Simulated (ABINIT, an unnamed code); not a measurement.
CaSe, space group Fm-3m: infrared spectrum.

Computed with the unnamed code: DFT LDA, scalar-relativistic, plane waves, PseudoDojo norm-conserving pseudopotentials. Run with cutoff 1061.24 eV, 8×8×8 k-mesh, fixed occupations, PAW set nc. The program's warnings: cutoff below recommended.

The database entry behind the starting cell differs from later determinations by our own check (0.1 to 0.3 % short, probably kX units), so it need not match the best structure at ambient conditions.

Transverse modes. Lines of the infrared spectrum (strongest = 100):

| position (cm⁻¹) | label | IR intensity ((D/Å)²/amu), degenerate modes summed, relative |
| --- | --- | --- |
| 192 | T1u | 100 |

**Question.** Read off the main features.

2 atoms give 3 optical modes at Γ; symmetry groups them and decides which can show, and 1 distinct line is stronger than 1 % of the strongest. The crystal has an inversion centre, so only odd (u) modes absorb infrared light. The infrared spectrum is led by the line at 192 cm⁻¹ (T1u).

The run (unnamed code, DFPT phonons and Raman tensors, LDA, CaSe, 2 atoms, k-mesh 8×8×8, cutoff 1061.2 eV) took 80 s on 8 threads of Arm Neoverse V2, shared host.

[Hosts, paths, dates, database ids (printed as entryN), source tags and the programs' standing remarks are cut or masked in the printed files.]
